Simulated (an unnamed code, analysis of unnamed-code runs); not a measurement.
# GaN (P6_3mc): the host for defect calculations, part 3 of 3

Aim: the runs on the perfect crystal GaN (P6_3mc) that a defect calculation needs first.

unnamed code; plane-wave PAW DFT, PBE; relaxation of the host's cell and atoms; PAW set soft_1 (the session's first sound run).

So far: Starting point; Host cell relaxation; Primitive cell on a dense mesh; Self-consistent run; Defect free supercell relaxed from its symmetric sites.

## Step 6: Defect free supercell relaxed from displaced atoms

This step: plane-wave PAW DFT, PBE; relaxation of the defect-free supercell from random displacements, a test of the host's stability; PAW set soft_1 (unnamed code).

Contents of pristine.rattled/input.yaml:

```yaml
crystal:
  lattice:
    - [9.6558640378, 0.0, 0.0]
    - [-4.8279320189, 8.3622235522, 0.0]
    - [0.0, 0.0, 10.4870679981]
  atoms:
    - { symbol: Ga, position: [0.2222222222, 0.1111111111, 0.2495684332] }
    - { symbol: Ga, position: [0.1111111111, 0.2222222222, 0.4995684332] }
    - { symbol: "N", position: [0.2222222222, 0.1111111111, 0.4379315668] }
    - { symbol: "N", position: [0.1111111111, 0.2222222222, 0.1879315668] }
    - { symbol: Ga, position: [0.2222222222, 0.1111111111, 0.7495684332] }
    - { symbol: Ga, position: [0.1111111111, 0.2222222222, 0.9995684332] }
    - { symbol: "N", position: [0.2222222222, 0.1111111111, 0.9379315668] }
    - { symbol: "N", position: [0.1111111111, 0.2222222222, 0.6879315668] }
    - { symbol: Ga, position: [0.2222222222, 0.4444444444, 0.2495684332] }
    - { symbol: Ga, position: [0.1111111111, 0.5555555556, 0.4995684332] }
    - { symbol: "N", position: [0.2222222222, 0.4444444444, 0.4379315668] }
    - { symbol: "N", position: [0.1111111111, 0.5555555556, 0.1879315668] }
    - { symbol: Ga, position: [0.2222222222, 0.4444444444, 0.7495684332] }
    - { symbol: Ga, position: [0.1111111111, 0.5555555556, 0.9995684332] }
    - { symbol: "N", position: [0.2222222222, 0.4444444444, 0.9379315668] }
    - { symbol: "N", position: [0.1111111111, 0.5555555556, 0.6879315668] }
    - { symbol: Ga, position: [0.2222222222, 0.7777777778, 0.2495684332] }
    - { symbol: Ga, position: [0.1111111111, 0.8888888889, 0.4995684332] }
    - { symbol: "N", position: [0.2222222222, 0.7777777778, 0.4379315668] }
    - { symbol: "N", position: [0.1111111111, 0.8888888889, 0.1879315668] }
    - { symbol: Ga, position: [0.2222222222, 0.7777777778, 0.7495684332] }
    - { symbol: Ga, position: [0.1111111111, 0.8888888889, 0.9995684332] }
    - { symbol: "N", position: [0.2222222222, 0.7777777778, 0.9379315668] }
    - { symbol: "N", position: [0.1111111111, 0.8888888889, 0.6879315668] }
    - { symbol: Ga, position: [0.5555555556, 0.1111111111, 0.2495684332] }
    - { symbol: Ga, position: [0.4444444444, 0.2222222222, 0.4995684332] }
    - { symbol: "N", position: [0.5555555556, 0.1111111111, 0.4379315668] }
    - { symbol: "N", position: [0.4444444444, 0.2222222222, 0.1879315668] }
    - { symbol: Ga, position: [0.5555555556, 0.1111111111, 0.7495684332] }
    - { symbol: Ga, position: [0.4444444444, 0.2222222222, 0.9995684332] }
    - { symbol: "N", position: [0.5555555556, 0.1111111111, 0.9379315668] }
    - { symbol: "N", position: [0.4444444444, 0.2222222222, 0.6879315668] }
    - { symbol: Ga, position: [0.5555555556, 0.4444444444, 0.2495684332] }
    - { symbol: Ga, position: [0.4444444444, 0.5555555556, 0.4995684332] }
    - { symbol: "N", position: [0.5555555556, 0.4444444444, 0.4379315668] }
    - { symbol: "N", position: [0.4444444444, 0.5555555556, 0.1879315668] }
    - { symbol: Ga, position: [0.5555555556, 0.4444444444, 0.7495684332] }
    - { symbol: Ga, position: [0.4444444444, 0.5555555556, 0.9995684332] }
    - { symbol: "N", position: [0.5555555556, 0.4444444444, 0.9379315668] }
    - { symbol: "N", position: [0.4444444444, 0.5555555556, 0.6879315668] }
    - { symbol: Ga, position: [0.5555555556, 0.7777777778, 0.2495684332] }
    - { symbol: Ga, position: [0.4444444444, 0.8888888889, 0.4995684332] }
    - { symbol: "N", position: [0.5555555556, 0.7777777778, 0.4379315668] }
    - { symbol: "N", position: [0.4444444444, 0.8888888889, 0.1879315668] }
    - { symbol: Ga, position: [0.5555555556, 0.7777777778, 0.7495684332] }
    - { symbol: Ga, position: [0.4444444444, 0.8888888889, 0.9995684332] }
    - { symbol: "N", position: [0.5555555556, 0.7777777778, 0.9379315668] }
    - { symbol: "N", position: [0.4444444444, 0.8888888889, 0.6879315668] }
    - { symbol: Ga, position: [0.8888888889, 0.1111111111, 0.2495684332] }
    - { symbol: Ga, position: [0.7777777778, 0.2222222222, 0.4995684332] }
    - { symbol: "N", position: [0.8888888889, 0.1111111111, 0.4379315668] }
    - { symbol: "N", position: [0.7777777778, 0.2222222222, 0.1879315668] }
    - { symbol: Ga, position: [0.8888888889, 0.1111111111, 0.7495684332] }
    - { symbol: Ga, position: [0.7777777778, 0.2222222222, 0.9995684332] }
    - { symbol: "N", position: [0.8888888889, 0.1111111111, 0.9379315668] }
    - { symbol: "N", position: [0.7777777778, 0.2222222222, 0.6879315668] }
    - { symbol: Ga, position: [0.8888888889, 0.4444444444, 0.2495684332] }
    - { symbol: Ga, position: [0.7777777778, 0.5555555556, 0.4995684332] }
    - { symbol: "N", position: [0.8888888889, 0.4444444444, 0.4379315668] }
    - { symbol: "N", position: [0.7777777778, 0.5555555556, 0.1879315668] }
    - { symbol: Ga, position: [0.8888888889, 0.4444444444, 0.7495684332] }
    - { symbol: Ga, position: [0.7777777778, 0.5555555556, 0.9995684332] }
    - { symbol: "N", position: [0.8888888889, 0.4444444444, 0.9379315668] }
    - { symbol: "N", position: [0.7777777778, 0.5555555556, 0.6879315668] }
    - { symbol: Ga, position: [0.8888888889, 0.7777777778, 0.2495684332] }
    - { symbol: Ga, position: [0.7777777778, 0.8888888889, 0.4995684332] }
    - { symbol: "N", position: [0.8888888889, 0.7777777778, 0.4379315668] }
    - { symbol: "N", position: [0.7777777778, 0.8888888889, 0.1879315668] }
    - { symbol: Ga, position: [0.8888888889, 0.7777777778, 0.7495684332] }
    - { symbol: Ga, position: [0.7777777778, 0.8888888889, 0.9995684332] }
    - { symbol: "N", position: [0.8888888889, 0.7777777778, 0.9379315668] }
    - { symbol: "N", position: [0.7777777778, 0.8888888889, 0.6879315668] }
basis:
  ecutwfc: 420
  xc_grid: 2
hamiltonian:
  xc: pbe
  pseudopotentials: { kind: paw, paw: { folder: soft_1 } }
kpoints:
  mp_grid: { grid: [1, 1, 1] }
scf:
  occupations: { method: fermi_dirac, width: 0.01 }
  max_iter: 80
output:
  forces: true
relax:
  f_tol: 0.01
  max_steps: 120
  random_displacement: { amplitude: 0.08, seed: 1945 }
checkpoint:
  write: "../pristine.rattled.run"
  compress: false
  write_wavefunctions: false
  write_every: 100000
```

Launch:

```console
> dft run input.yaml --threads 4 --pin off --max-ram 11304MiB --backend cpu --events-out ev --progress --plain --runs-dir out
```

Numbers of over 12 decimals in the logs are rounded to 6 here.

The program printed:

```text
[...]
Crystal: 72 atoms, lattice volume = 846.773 Å³
Basis set: ecut = 420 eV, 16529 PW (Γ), exchange–correlation on 144×144×144 points (8 copies of the dense FFT grid, shifted against one another)
Bands: 396, of which v1, the nominal top of the filled ones, is band 324 counted from 1 (323 counted from 0)
Symmetry: 1 space group operations
k-points: 1
[...]
SCF iter   1: F=—  HF=-150061.728026 eV  |F-HF|=—  |Δ(HF+E_count)|=         —  Δρ=1.13e-1  dr2=9.60e1  ethr=3.10e-3  ⟨swp⟩=4.0  Hψ=1219  notcnv=0  defer=11
[...]
SCF iter   9: F=-150035.630130 eV  HF=-150035.630127 eV  |F-HF|=2.64e-6  |Δ(HF+E_count)|=   2.56e-5  Δρ=1.44e-5  dr2=1.75e-6  ethr=3.86e-10  ⟨swp⟩=3.0  Hψ=1585  notcnv=0
SCF 1 converged in 9 iterations: F = -150035.630130 eV  dr2 = 1.75e-6
[...]
relax step   1: F+E_penalty+E_count = -150035.63013006 eV  Δ(F+E_penalty+E_count) = +0.000e0 eV  max|allowed force component| = 2.746e0 eV/Å  Δτ_max = 0.0000 Å  (9 SCF iters, dr2 threshold 2.50e-6 eV, accepted)
[...]
relax step   2: F+E_penalty+E_count = -150038.61555646 eV  Δ(F+E_penalty+E_count) = -2.985e0 eV  max|allowed force component| = 1.356e0 eV/Å  Δτ_max = 0.0823 Å  (6 SCF iters, dr2 threshold 1.00e-4 eV, accepted)
relax step   3: F+E_penalty+E_count = -150039.87213468 eV  Δ(F+E_penalty+E_count) = -1.257e0 eV  max|allowed force component| = 1.930e-2 eV/Å  Δτ_max = 0.0796 Å  (6 SCF iters, dr2 threshold 1.00e-4 eV, accepted)
relax step   4: F+E_penalty+E_count = -150039.87214648 eV  Δ(F+E_penalty+E_count) = -1.180e-5 eV  max|allowed force component| = 1.903e-2 eV/Å  Δτ_max = 0.0000 Å  (5 SCF iters, accepted)
SCF iter   1: F=—  HF=-150039.872045 eV  |F-HF|=—  |Δ(HF+E_count)|=         —  Δρ=2.56e-4  dr2=2.06e-4  ethr=4.12e-7  ⟨swp⟩=2.0  Hψ=792  notcnv=0  defer=68
[...]
SCF iter   5: F=-150039.872421 eV  HF=-150039.872421 eV  |F-HF|=4.50e-8  |Δ(HF+E_count)|=   7.80e-9  Δρ=2.80e-6  dr2=8.13e-8  ethr=1.54e-11  ⟨swp⟩=2.0  Hψ=1313  notcnv=0
SCF 5 converged in 5 iterations: F = -150039.872421 eV  dr2 = 8.13e-8
relax step   5: F+E_penalty+E_count = -150039.87242120 eV  Δ(F+E_penalty+E_count) = -2.747e-4 eV  max|allowed force component| = 2.747e-4 eV/Å  Δτ_max = 0.0018 Å  (5 SCF iters, accepted)
SCF converged after 5 iterations
Free energy (F): -150039.872421 eV
[...]
Internal energy: -150039.872421 eV  (E = F + TS)
E sigma→0 (E₀):  -150039.872421 eV
Fermi energy:    10.176107 eV
[...]
--- Forces (eV/Å), atoms counted from 1 ---
  atom   1  Ga    -0.00014245     0.00000486    -0.00013139
  atom   2  Ga     0.00001236     0.00004288     0.00013834
  atom   3  N     -0.00020023    -0.00001568     0.00002477
  atom   4  N     -0.00005869     0.00000662     0.00005484
  atom   5  Ga    -0.00012542    -0.00000242    -0.00002417
  atom   6  Ga     0.00007058     0.00011870    -0.00000957
  atom   7  N      0.00011065    -0.00001642     0.00004718
  atom   8  N     -0.00005174    -0.00002250     0.00000396
  atom   9  Ga    -0.00003757    -0.00013512     0.00004213
  atom  10  Ga    -0.00004532    -0.00008183    -0.00004811
  atom  11  N      0.00012644    -0.00005200     0.00007067
  atom  12  N     -0.00015488     0.00002264    -0.00010104
  atom  13  Ga     0.00010236    -0.00002388     0.00000672
  atom  14  Ga    -0.00004752    -0.00007243    -0.00012671
  atom  15  N      0.00003257     0.00022190    -0.00007670
  atom  16  N      0.00026187    -0.00020757     0.00002605
  atom  17  Ga     0.00007828     0.00003303    -0.00006568
  atom  18  Ga     0.00005925     0.00007229     0.00005415
  atom  19  N     -0.00008635    -0.00005722    -0.00001990
  atom  20  N     -0.00004872     0.00010073     0.00010603
  atom  21  Ga    -0.00002055     0.00023982     0.00000931
  atom  22  Ga    -0.00003063     0.00001652    -0.00007220
  atom  23  N      0.00022315    -0.00000833     0.00004502
  atom  24  N      0.00000150     0.00009639     0.00011864
  atom  25  Ga     0.00004062    -0.00008973    -0.00007132
  atom  26  Ga     0.00003089    -0.00000852    -0.00000806
  atom  27  N     -0.00006474     0.00000846     0.00016230
  atom  28  N     -0.00003798     0.00000729    -0.00007036
  atom  29  Ga     0.00003997    -0.00000921    -0.00013013
  atom  30  Ga     0.00004208     0.00001953    -0.00024315
  atom  31  N      0.00006262    -0.00018236    -0.00001074
  atom  32  N      0.00006539    -0.00011758     0.00019175
  atom  33  Ga     0.00013076     0.00003157    -0.00004550
  atom  34  Ga    -0.00004388    -0.00007987    -0.00006850
  atom  35  N      0.00003523     0.00004204    -0.00007943
  atom  36  N      0.00013081     0.00007927     0.00005077
  atom  37  Ga     0.00006792     0.00011021     0.00015398
  atom  38  Ga     0.00000357    -0.00004789     0.00001236
  atom  39  N      0.00003998     0.00004297     0.00002565
  atom  40  N      0.00003778     0.00003289    -0.00021894
[...]
atom  61  Ga    -0.00009296    -0.00005986     0.00017487
  atom  62  Ga     0.00003384     0.00002633    -0.00014144
  atom  63  N      0.00017667    -0.00004018    -0.00019106
  atom  64  N     -0.00002591    -0.00007485     0.00023246
  atom  65  Ga    -0.00018994    -0.00005157    -0.00008778
  atom  66  Ga    -0.00002628    -0.00008246     0.00027465
  atom  67  N     -0.00020402    -0.00011552     0.00008384
  atom  68  N      0.00000327     0.00004385    -0.00011679
  atom  69  Ga    -0.00001506     0.00016551    -0.00002584
  atom  70  Ga     0.00007701    -0.00014868     0.00000891
  atom  71  N      0.00018093     0.00001845     0.00010246
  atom  72  N      0.00011569     0.00003637    -0.00005507
  max |Σ_I F_I| component: 1.16e-4 eV/Å
--- Relaxed structure (5 steps of the walk, 5 accepted, 0 SCFs on fresh bases) ---
  F+E_penalty+E_count = -150039.87242120 eV   max|allowed force component| = 2.747e-4 eV/Å
  atoms:
    - { symbol: Ga, position: [0.221602, 0.110428, 0.249367] }
    - { symbol: Ga, position: [0.110491, 0.221542, 0.499365] }
    - { symbol: N, position: [0.221603, 0.110429, 0.437558] }
    - { symbol: N, position: [0.110491, 0.221539, 0.187558] }
    - { symbol: Ga, position: [0.221599, 0.110428, 0.749366] }
    - { symbol: Ga, position: [0.110484, 0.221536, 0.999366] }
    - { symbol: N, position: [0.221597, 0.110427, 0.937557] }
    - { symbol: N, position: [0.110487, 0.221539, 0.687558] }
    - { symbol: Ga, position: [0.221603, 0.443763, 0.249365] }
    - { symbol: Ga, position: [0.110493, 0.554877, 0.499366] }
    - { symbol: N, position: [0.221602, 0.443765, 0.437558] }
    - { symbol: N, position: [0.110492, 0.554874, 0.187559] }
    - { symbol: Ga, position: [0.221595, 0.443761, 0.749367] }
    - { symbol: Ga, position: [0.110488, 0.554873, 0.999368] }
    - { symbol: N, position: [0.221595, 0.443758, 0.937559] }
    - { symbol: N, position: [0.110487, 0.554875, 0.687558] }
    - { symbol: Ga, position: [0.221603, 0.777096, 0.249367] }
    - { symbol: Ga, position: [0.110492, 0.888207, 0.499366] }
    - { symbol: N, position: [0.221605, 0.777099, 0.437558] }
    - { symbol: N, position: [0.110492, 0.888206, 0.187556] }
    - { symbol: Ga, position: [0.221599, 0.777094, 0.749366] }
    - { symbol: Ga, position: [0.110486, 0.888205, 0.999365] }
    - { symbol: N, position: [0.221598, 0.777095, 0.937557] }
    - { symbol: N, position: [0.110487, 0.888205, 0.687558] }
    - { symbol: Ga, position: [0.554937, 0.110430, 0.249365] }
    - { symbol: Ga, position: [0.443824, 0.221541, 0.499365] }
    - { symbol: N, position: [0.554937, 0.110432, 0.437556] }
    - { symbol: N, position: [0.443824, 0.221541, 0.187560] }
    - { symbol: Ga, position: [0.554931, 0.110430, 0.749368] }
    - { symbol: Ga, position: [0.443819, 0.221539, 0.999369] }
    - { symbol: N, position: [0.554931, 0.110430, 0.937559] }
    - { symbol: N, position: [0.443820, 0.221540, 0.687555] }
    - { symbol: Ga, position: [0.554933, 0.443763, 0.249368] }
    - { symbol: Ga, position: [0.443824, 0.554876, 0.499369] }
    - { symbol: N, position: [0.554934, 0.443764, 0.437559] }
    - { symbol: N, position: [0.443822, 0.554874, 0.187557] }
    - { symbol: Ga, position: [0.554931, 0.443761, 0.749364] }
    - { symbol: Ga, position: [0.443819, 0.554872, 0.999364] }
    - { symbol: N, position: [0.554930, 0.443760, 0.937557] }
    - { symbol: N, position: [0.443819, 0.554873, 0.687561] }
    - { symbol: Ga, position: [0.554935, 0.777095, 0.249368] }
    - { symbol: Ga, position: [0.443827, 0.888211, 0.499366] }
    - { symbol: N, position: [0.554936, 0.777098, 0.437559] }
    - { symbol: N, position: [0.443825, 0.888207, 0.187558] }
    - { symbol: Ga, position: [0.554933, 0.777096, 0.749366] }
    - { symbol: Ga, position: [0.443822, 0.888206, 0.999366] }
    - { symbol: N, position: [0.554933, 0.777095, 0.937558] }
    - { symbol: N, position: [0.443822, 0.888209, 0.687558] }
    - { symbol: Ga, position: [0.888269, 0.110431, 0.249368] }
    - { symbol: Ga, position: [0.777158, 0.221543, 0.499367] }
    - { symbol: N, position: [0.888268, 0.110432, 0.437559] }
    - { symbol: N, position: [0.777159, 0.221541, 0.187557] }
    - { symbol: Ga, position: [0.888264, 0.110428, 0.749365] }
    - { symbol: Ga, position: [0.777155, 0.221540, 0.999364] }
    - { symbol: N, position: [0.888262, 0.110425, 0.937557] }
    - { symbol: N, position: [0.777154, 0.221541, 0.687559] }
    - { symbol: Ga, position: [0.888270, 0.443763, 0.249365] }
    - { symbol: Ga, position: [0.777158, 0.554876, 0.499362] }
    - { symbol: N, position: [0.888272, 0.443765, 0.437557] }
    - { symbol: N, position: [0.777156, 0.554872, 0.187558] }
    - { symbol: Ga, position: [0.888265, 0.443764, 0.749366] }
    - { symbol: Ga, position: [0.777151, 0.554872, 0.999367] }
    - { symbol: N, position: [0.888265, 0.443763, 0.937559] }
    - { symbol: N, position: [0.777153, 0.554873, 0.687554] }
    - { symbol: Ga, position: [0.888271, 0.777096, 0.249365] }
    - { symbol: Ga, position: [0.777160, 0.888210, 0.499363] }
    - { symbol: N, position: [0.888272, 0.777099, 0.437556] }
    - { symbol: N, position: [0.777158, 0.888207, 0.187560] }
    - { symbol: Ga, position: [0.888263, 0.777093, 0.749365] }
    - { symbol: Ga, position: [0.777154, 0.888206, 0.999368] }
    - { symbol: N, position: [0.888263, 0.777094, 0.937557] }
    - { symbol: N, position: [0.777154, 0.888206, 0.687556] }
```

Wall time 39 s (4 threads of Arm Neoverse V1, shared host); peak memory 1.3 GiB.

Step by step:

```
step  energy less that of the first step (eV)  largest force component (eV/Å)
   1                                   0.0000                          2.7462
   2                                  -2.9854                          1.3556
   3                                  -4.2420                          0.0193
   4                                  -4.2420                          0.0190
   5                                  -4.2423                          0.0003
```

The relaxation ends 59 meV an atom lower than the displaced start, with a largest force component of 2.8e-4 eV/Å.

## Step 7: Outcome

```json
{
 "primitive cell vectors, lengths": "3.219, 3.219, 5.244 Å",
 "supercell relaxed in its symmetry less the displaced and relaxed one": "0.000 eV",
 "energy an atom at the zone centre alone less that on the dense mesh": "0.075 eV"
}
```

In words: Step 2: The cell grew by 2.9 % in volume. Step 6: The energy fell by 4.242 eV from the randomly displaced start; the atoms end within 0.005 Å of the sites as typed, once the mean shift is taken out. The displaced cell ends within 0.01 eV of the symmetric one relaxed in its symmetry, so no lower structure shows in this supercell. All at zero temperature.

[Logs are printed without paths, hosts, clocks, repeated set-up lines and the standing remarks that a program may print on its own settings, such as how far it seeks lower states.]

[Hosts, paths, dates, database ids (printed as entryN), source tags and the programs' standing remarks are cut or masked in the printed files.]

[Runs of the host that timed out are not shown.]

[For some hosts the program warned that the k-mesh of the response run may be too coarse for force constants and the static dielectric constant; such warnings are not always shown.]

[The program warned that the k-mesh of a response run behind this text may be too coarse: force constants, and the static dielectric constant and all else formed from them, are not shown converged.]
